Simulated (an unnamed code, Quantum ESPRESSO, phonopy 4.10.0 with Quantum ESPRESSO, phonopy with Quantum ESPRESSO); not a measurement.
# GaAs (F-43m): converging finite-displacement phonons, part 2 of 2

Which setting is enough for the force constants of GaAs (F-43m)?

Quantum ESPRESSO 7.5; DFT LDA, scalar-relativistic, plane waves, JTH PAW pseudopotentials (first level; the others are named where they enter).

So far, highest optical zone-centre mode (no LO-TO term) (cm⁻¹): 269 in steps 5, 7 and 10.

**12. Displaced cells, shift 0.05 Å**

forces.py

```python
import os
import numpy as np
from ase.io import read, write
from ase.calculators.espresso import Espresso, EspressoProfile
from glob import glob

def calculator(label):
    return Espresso(profile=EspressoProfile(command='mpirun -n 4 pw.x -nk 4', pseudo_dir=os.path.abspath('pseudo')), directory=label,
                    pseudopotentials={'Ga': 'Ga.upf', 'As': 'As.upf'}, kpts=(10, 10, 10),
                    input_data=dict(ecutwfc=50.0, ecutrho=250.0, occupations='smearing', smearing='gaussian', degauss=0.002, conv_thr=1e-10,
                                    mixing_beta=0.7, electron_maxstep=200, tprnfor=True, tstress=False))

forces = []
for name in sorted(glob('POSCAR-*')):
    atoms = read(name, format='vasp')
    atoms.calc = calculator(name.replace('POSCAR', 'disp'))
    forces.append(atoms.get_forces())
    print(name, 'energy', round(atoms.get_potential_energy(), 6), 'eV  largest force', round(float(abs(forces[-1]).max()), 5), 'eV/A', flush=True)
np.save('forces.npy', np.array(forces))
```

POSCAR

```
Ga As
 1.0000000000000000
    -2.8010942999999995    0.0000000000000000    2.8010942999999999
     0.0000000000000000    2.8010942999999995    2.8010942999999999
    -2.8010942999999995    2.8010942999999995    0.0000000000000000
 Ga  As 
   1   1
Direct
  0.0000000000000000  0.0000000000000000 -0.0000000000000000
  0.2500000000000000  0.2500000000000000  0.2500000000000000
```

displace.py

```python
import phonopy
from phonopy.interface.calculator import read_crystal_structure, write_supercells_with_displacements

cell, info = read_crystal_structure('POSCAR', interface_mode='vasp')
ph = phonopy.Phonopy(cell, supercell_matrix=[1, 1, 1], primitive_matrix='P')
ph.generate_displacements(distance=0.05)
write_supercells_with_displacements('vasp', ph.supercell, ph.supercells_with_displacements)
ph.save('phonopy_disp.yaml')
print(len(ph.supercells_with_displacements), 'displaced supercells of', len(ph.supercell), 'atoms')
```

Command:

```
python displace.py
python forces.py
```

Output:

```text
POSCAR-001 energy -8479.129351 eV  largest force 0.34018 eV/A
POSCAR-002 energy -8479.129351 eV  largest force 0.34019 eV/A
```

The largest force component is 0.34 eV/Å.

**13. From forces to phonons, shift 0.05 Å**

phonons.py

```python
import numpy as np
import phonopy

ph = phonopy.load('phonopy_disp.yaml', produce_fc=False, is_nac=False)
f = np.load('forces.npy')
ph.forces = f - f.mean(axis=1, keepdims=True)
ph.produce_force_constants()
ph.symmetrize_force_constants()
ph.run_qpoints([[0, 0, 0]])
print('THz', np.round(ph.qpoints.frequencies[0], 3))
ph.set_irreps([0, 0, 0], degeneracy_tolerance=0.05)
ph.show_irreps()
```

Command:

```
python phonons.py
```

Output:

```text
THz [0.    0.    0.    8.069 8.069 8.069]

-------------------------------
  Irreducible representations
-------------------------------
q-point: [0. 0. 0.]
Point group: -43m
Point group at q-point: -43m

Original rotation matrices:

     1         2         3         4         5         6
 --------  --------  --------  --------  --------  --------
  1  0  0  -1 -1 -1   0  1  0   0  0  1   0  0  1   1  0  0
  0  1  0   0  0  1   1  0  0  -1 -1 -1  -1 -1 -1   0  1  0
  0  0  1   1  0  0  -1 -1 -1   0  1  0   1  0  0  -1 -1 -1

     7         8         9        10        11        12
 --------  --------  --------  --------  --------  --------
[...]
13        14        15        16        17        18
 --------  --------  --------  --------  --------  --------
[...]
19        20        21        22        23        24
[...]
Transformation matrix:

-0.500  0.000 -0.500
 0.000  0.500  0.500
 0.500  0.500  0.000

Rotation matrices after transformation matrix:

     E        S4        C2        S4        C2        sgd
[...]
C2        sgd       C3        sgd       C3        S4
[...]
C3        sgd       C3        S4        C3        S4
 --------  --------  --------  --------  --------  --------
[...]
C3        sgd       C3        sgd       C3        S4
 --------  --------  --------  --------  --------  --------
[...]
0  0  1   0  0 -1   0  0 -1   0  0  1   0  0 -1   0  0  1
 -1  0  0   0 -1  0   1  0  0   0  1  0  -1  0  0   0 -1  0

Character table:

  1 (  -0.000): T2
    ( 3,   0.0) ( 1, 180.0) ( 1, 180.0) ( 1, 180.0) ( 1, 180.0) ( 1,   0.0)
    ( 1, 180.0) ( 1,   0.0) ( 0,   0.0) ( 1,   0.0) ( 0,   0.0) ( 1, 180.0)
    ( 0,   0.0) ( 1,   0.0) ( 0,   0.0) ( 1, 180.0) ( 0,   0.0) ( 1, 180.0)
[...]
4 (   8.069): T2
[...]
( 0,   0.0) ( 1,   0.0) ( 0,   0.0) ( 1, 180.0) ( 0,   0.0) ( 1, 180.0)
    ( 0,   0.0) ( 1,   0.0) ( 0,   0.0) ( 1,   0.0) ( 0,   0.0) ( 1, 180.0)
```

The highest optical mode goes from 269.1 cm⁻¹ in the first run to 269.2 cm⁻¹ in the same cell.

**14. Side by side: Quantum ESPRESSO LDA JTH PAW 50 (own cell), shift 0.02 A and Quantum ESPRESSO LDA JTH PAW 50, shift 0.05 A**

Modes are paired by rank here, not by symmetry.

Worked out from the results:

```
root-mean-square difference : 0.12 cm⁻¹
largest difference          : 0.12 cm⁻¹
```

Mode numbers are those of the first run; the acoustic modes at Γ are left out. Frequencies side by side, by row:

| q (reciprocal lattice) | mode | Quantum ESPRESSO LDA JTH PAW 50 (own cell), shift 0.02 A (cm⁻¹) | Quantum ESPRESSO LDA JTH PAW 50, shift 0.05 A (cm⁻¹) |
| --- | --- | --- | --- |
| 0 0 0 | 4 | 269.1 | 269.2 |
| 0 0 0 | 5 | 269.1 | 269.2 |
| 0 0 0 | 6 | 269.1 | 269.2 |

The largest difference on the solved modes is 0.12 cm⁻¹, 0.045 % of the first level's highest frequency.

**15. Forces on displaced atoms, shift 0.1 Å**

forces.py is that of step 12.

POSCAR is that of step 12.

Edit displace.py of step 12 so:

```diff
@@ -5,3 +5,3 @@
 ph = phonopy.Phonopy(cell, supercell_matrix=[1, 1, 1], primitive_matrix='P')
-ph.generate_displacements(distance=0.05)
+ph.generate_displacements(distance=0.1)
 write_supercells_with_displacements('vasp', ph.supercell, ph.supercells_with_displacements)
```

Command:

```
python displace.py
python forces.py
```

Output:

```text
POSCAR-001 energy -8479.093214 eV  largest force 0.68241 eV/A
POSCAR-002 energy -8479.093214 eV  largest force 0.68243 eV/A
```

The largest force component is 0.68 eV/Å.

**16. Force constants by phonopy, shift 0.1 Å**

phonons.py is that of step 13.

Command:

```
python phonons.py
```

Output:

```text
THz [-0.     0.     0.     8.082  8.082  8.082]

-------------------------------
  Irreducible representations
-------------------------------
q-point: [0. 0. 0.]
Point group: -43m
Point group at q-point: -43m

Original rotation matrices:

     1         2         3         4         5         6
 --------  --------  --------  --------  --------  --------
  1  0  0  -1 -1 -1   0  1  0   0  0  1   0  0  1   1  0  0
  0  1  0   0  0  1   1  0  0  -1 -1 -1  -1 -1 -1   0  1  0
  0  0  1   1  0  0  -1 -1 -1   0  1  0   1  0  0  -1 -1 -1

     7         8         9        10        11        12
 --------  --------  --------  --------  --------  --------
[...]
13        14        15        16        17        18
 --------  --------  --------  --------  --------  --------
[...]
19        20        21        22        23        24
[...]
Transformation matrix:

-0.500  0.000 -0.500
 0.000  0.500  0.500
 0.500  0.500  0.000

Rotation matrices after transformation matrix:

     E        S4        C2        S4        C2        sgd
[...]
C2        sgd       C3        sgd       C3        S4
[...]
C3        sgd       C3        S4        C3        S4
 --------  --------  --------  --------  --------  --------
[...]
C3        sgd       C3        sgd       C3        S4
 --------  --------  --------  --------  --------  --------
[...]
0  0  1   0  0 -1   0  0 -1   0  0  1   0  0 -1   0  0  1
 -1  0  0   0 -1  0   1  0  0   0  1  0  -1  0  0   0 -1  0

Character table:

  1 (  -0.000): T2
    ( 3,   0.0) ( 1, 180.0) ( 1, 180.0) ( 1, 180.0) ( 1, 180.0) ( 1,   0.0)
    ( 1, 180.0) ( 1,   0.0) ( 0,   0.0) ( 1,   0.0) ( 0,   0.0) ( 1, 180.0)
    ( 0,   0.0) ( 1,   0.0) ( 0,   0.0) ( 1, 180.0) ( 0,   0.0) ( 1, 180.0)
[...]
4 (   8.082): T2
[...]
( 0,   0.0) ( 1,   0.0) ( 0,   0.0) ( 1, 180.0) ( 0,   0.0) ( 1, 180.0)
    ( 0,   0.0) ( 1,   0.0) ( 0,   0.0) ( 1,   0.0) ( 0,   0.0) ( 1, 180.0)
```

The highest optical mode goes from 269.1 cm⁻¹ in the first run to 269.6 cm⁻¹ in the same cell.

**17. Side by side: Quantum ESPRESSO LDA JTH PAW 50 (own cell), shift 0.02 A and Quantum ESPRESSO LDA JTH PAW 50, shift 0.1 A**

Modes are paired by rank here, not by symmetry.

Worked out from the results:

- root-mean-square difference: 0.52 cm⁻¹
- largest difference: 0.52 cm⁻¹

Mode numbers are those of the first run; the acoustic modes at Γ are left out. Frequencies side by side, by row:

| q (reciprocal lattice) | mode | Quantum ESPRESSO LDA JTH PAW 50 (own cell), shift 0.02 A (cm⁻¹) | Quantum ESPRESSO LDA JTH PAW 50, shift 0.1 A (cm⁻¹) |
| --- | --- | --- | --- |
| 0 0 0 | 4 | 269.1 | 269.6 |
| 0 0 0 | 5 | 269.1 | 269.6 |
| 0 0 0 | 6 | 269.1 | 269.6 |

The largest difference on the solved modes is 0.52 cm⁻¹, 0.19 % of the first level's highest frequency.

**18. Forces on displaced atoms, shift 0.2 Å**

forces.py is that of step 15.

POSCAR is that of step 15.

Edit displace.py of step 15 so:

```diff
@@ -5,3 +5,3 @@
 ph = phonopy.Phonopy(cell, supercell_matrix=[1, 1, 1], primitive_matrix='P')
-ph.generate_displacements(distance=0.1)
+ph.generate_displacements(distance=0.2)
 write_supercells_with_displacements('vasp', ph.supercell, ph.supercells_with_displacements)
```

Command:

```
python displace.py
python forces.py
```

Output:

```text
POSCAR-001 energy -8478.947637 eV  largest force 1.37975 eV/A
POSCAR-002 energy -8478.947637 eV  largest force 1.37977 eV/A
```

The largest force component is 1.4 eV/Å.

**19. From forces to phonons, shift 0.2 Å**

phonons.py is that of step 16.

Command:

```
python phonons.py
```

Output:

```text
THz [-0.    -0.     0.     8.126  8.126  8.126]

-------------------------------
  Irreducible representations
-------------------------------
q-point: [0. 0. 0.]
Point group: -43m
Point group at q-point: -43m

Original rotation matrices:

     1         2         3         4         5         6
 --------  --------  --------  --------  --------  --------
  1  0  0  -1 -1 -1   0  1  0   0  0  1   0  0  1   1  0  0
  0  1  0   0  0  1   1  0  0  -1 -1 -1  -1 -1 -1   0  1  0
  0  0  1   1  0  0  -1 -1 -1   0  1  0   1  0  0  -1 -1 -1

     7         8         9        10        11        12
 --------  --------  --------  --------  --------  --------
[...]
13        14        15        16        17        18
 --------  --------  --------  --------  --------  --------
[...]
19        20        21        22        23        24
[...]
Transformation matrix:

-0.500  0.000 -0.500
 0.000  0.500  0.500
 0.500  0.500  0.000

Rotation matrices after transformation matrix:

     E        S4        C2        S4        C2        sgd
[...]
C2        sgd       C3        sgd       C3        S4
[...]
C3        sgd       C3        S4        C3        S4
 --------  --------  --------  --------  --------  --------
[...]
C3        sgd       C3        sgd       C3        S4
 --------  --------  --------  --------  --------  --------
[...]
0  0  1   0  0 -1   0  0 -1   0  0  1   0  0 -1   0  0  1
 -1  0  0   0 -1  0   1  0  0   0  1  0  -1  0  0   0 -1  0

Character table:

  1 (  -0.000): T2
    ( 3,   0.0) ( 1, 180.0) ( 1, 180.0) ( 1, 180.0) ( 1, 180.0) ( 1,   0.0)
    ( 1, 180.0) ( 1,   0.0) ( 0,   0.0) ( 1,   0.0) ( 0,   0.0) ( 1, 180.0)
    ( 0,   0.0) ( 1,   0.0) ( 0,   0.0) ( 1, 180.0) ( 0,   0.0) ( 1, 180.0)
[...]
4 (   8.126): T2
[...]
( 0,   0.0) ( 1,   0.0) ( 0,   0.0) ( 1, 180.0) ( 0,   0.0) ( 1, 180.0)
    ( 0,   0.0) ( 1,   0.0) ( 0,   0.0) ( 1,   0.0) ( 0,   0.0) ( 1, 180.0)
```

The highest optical mode goes from 269.1 cm⁻¹ in the first run to 271.0 cm⁻¹ in the same cell.

**20. Side by side: Quantum ESPRESSO LDA JTH PAW 50 (own cell), shift 0.02 A and Quantum ESPRESSO LDA JTH PAW 50, shift 0.2 A**

Modes are paired by rank here, not by symmetry.

Numbers from this step:

- root-mean-square difference: 1.99 cm⁻¹
- largest difference: 1.99 cm⁻¹

Mode numbers are those of the first run; the acoustic modes at Γ are left out. Frequencies side by side, by row:

| q (reciprocal lattice) | mode | Quantum ESPRESSO LDA JTH PAW 50 (own cell), shift 0.02 A (cm⁻¹) | Quantum ESPRESSO LDA JTH PAW 50, shift 0.2 A (cm⁻¹) |
| --- | --- | --- | --- |
| 0 0 0 | 4 | 269.1 | 271 |
| 0 0 0 | 5 | 269.1 | 271 |
| 0 0 0 | 6 | 269.1 | 271 |

The largest difference on the solved modes is 1.99 cm⁻¹, 0.74 % of the first level's highest frequency.

**21. All levels side by side**

Results are set side by side.

Optical modes at the zone centre, no LO-TO term. Levels:

| level | volume (Å³/atom) | highest (cm⁻¹) | median (cm⁻¹) | lowest optical (cm⁻¹) | imaginary modes |
| --- | --- | --- | --- | --- | --- |
| Quantum ESPRESSO LDA JTH PAW 50 (own cell), shift 0.02 A | 21.98 | 269.1 | 269.1 | 269.1 | 0 |
| Quantum ESPRESSO LDA JTH PAW 50, shift 0.001 A | 21.98 | 269 | 269 | 269 | 0 |
| Quantum ESPRESSO LDA JTH PAW 50, shift 0.005 A | 21.98 | 269 | 269 | 269 | 0 |
| Quantum ESPRESSO LDA JTH PAW 50, shift 0.05 A | 21.98 | 269.2 | 269.2 | 269.2 | 0 |
| Quantum ESPRESSO LDA JTH PAW 50, shift 0.1 A | 21.98 | 269.6 | 269.6 | 269.6 | 0 |
| Quantum ESPRESSO LDA JTH PAW 50, shift 0.2 A | 21.98 | 271 | 271 | 271 | 0 |

The highest mode spans 269.0 to 271.0 cm⁻¹ over the rows.

**22. Results**

```yaml
space_group_after_relaxation: F-43m
highest_and_lowest_optical_mode_quantum_espresso_lda_jth_paw_50_own_cell_shift_0p02_a: 269 and 269 cm⁻¹
highest_and_lowest_optical_mode_quantum_espresso_lda_jth_paw_50_shift_0p001_a: 269 and 269 cm⁻¹
highest_and_lowest_optical_mode_quantum_espresso_lda_jth_paw_50_shift_0p005_a: 269 and 269 cm⁻¹
highest_and_lowest_optical_mode_quantum_espresso_lda_jth_paw_50_shift_0p05_a: 269 and 269 cm⁻¹
highest_and_lowest_optical_mode_quantum_espresso_lda_jth_paw_50_shift_0p1_a: 270 and 270 cm⁻¹
highest_and_lowest_optical_mode_quantum_espresso_lda_jth_paw_50_shift_0p2_a: 271 and 271 cm⁻¹
highest_optical_zone_centre_mode_no_lo_to_term_first_level: 269.1 cm⁻¹
```

What this shows: Of the settings tried, shift 0.001 Å, shift 0.005 Å, shift 0.05 Å, shift 0.1 Å and shift 0.2 Å hold all modes within 3 cm⁻¹ of the first run, whose highest mode lies at 269 cm⁻¹. With Quantum ESPRESSO LDA the optical modes of GaAs at the zone centre lie at 269 cm⁻¹, so it is stable at Γ. Without the LO-TO term the highest polar mode is the transverse one. The rows at large shifts hold anharmonic terms. No row of the table has an imaginary mode at the zone centre; other wavevectors were not solved. Against the first run, shift 0.001 Å comes nearest (0.0 cm⁻¹ at most) and shift 0.2 Å is farthest (2.0 cm⁻¹). The first run is the reference of this series, not a converged limit; all members share its relaxed cell. Only the limit of small shifts gives harmonic frequencies; anharmonic terms grow as the square of the shift, soonest in soft modes. Linewidths and thermal expansion are left out.

[Host names and launcher messages were left out of these logs when they were recorded.]

[Logs are printed without paths, hosts, clocks, repeated set-up lines and the standing remarks that a program may print on its own settings, such as how far it seeks lower states.]

[Hosts, paths, dates, database ids (printed as entryN), source tags and the programs' standing remarks are cut or masked in the printed files.]
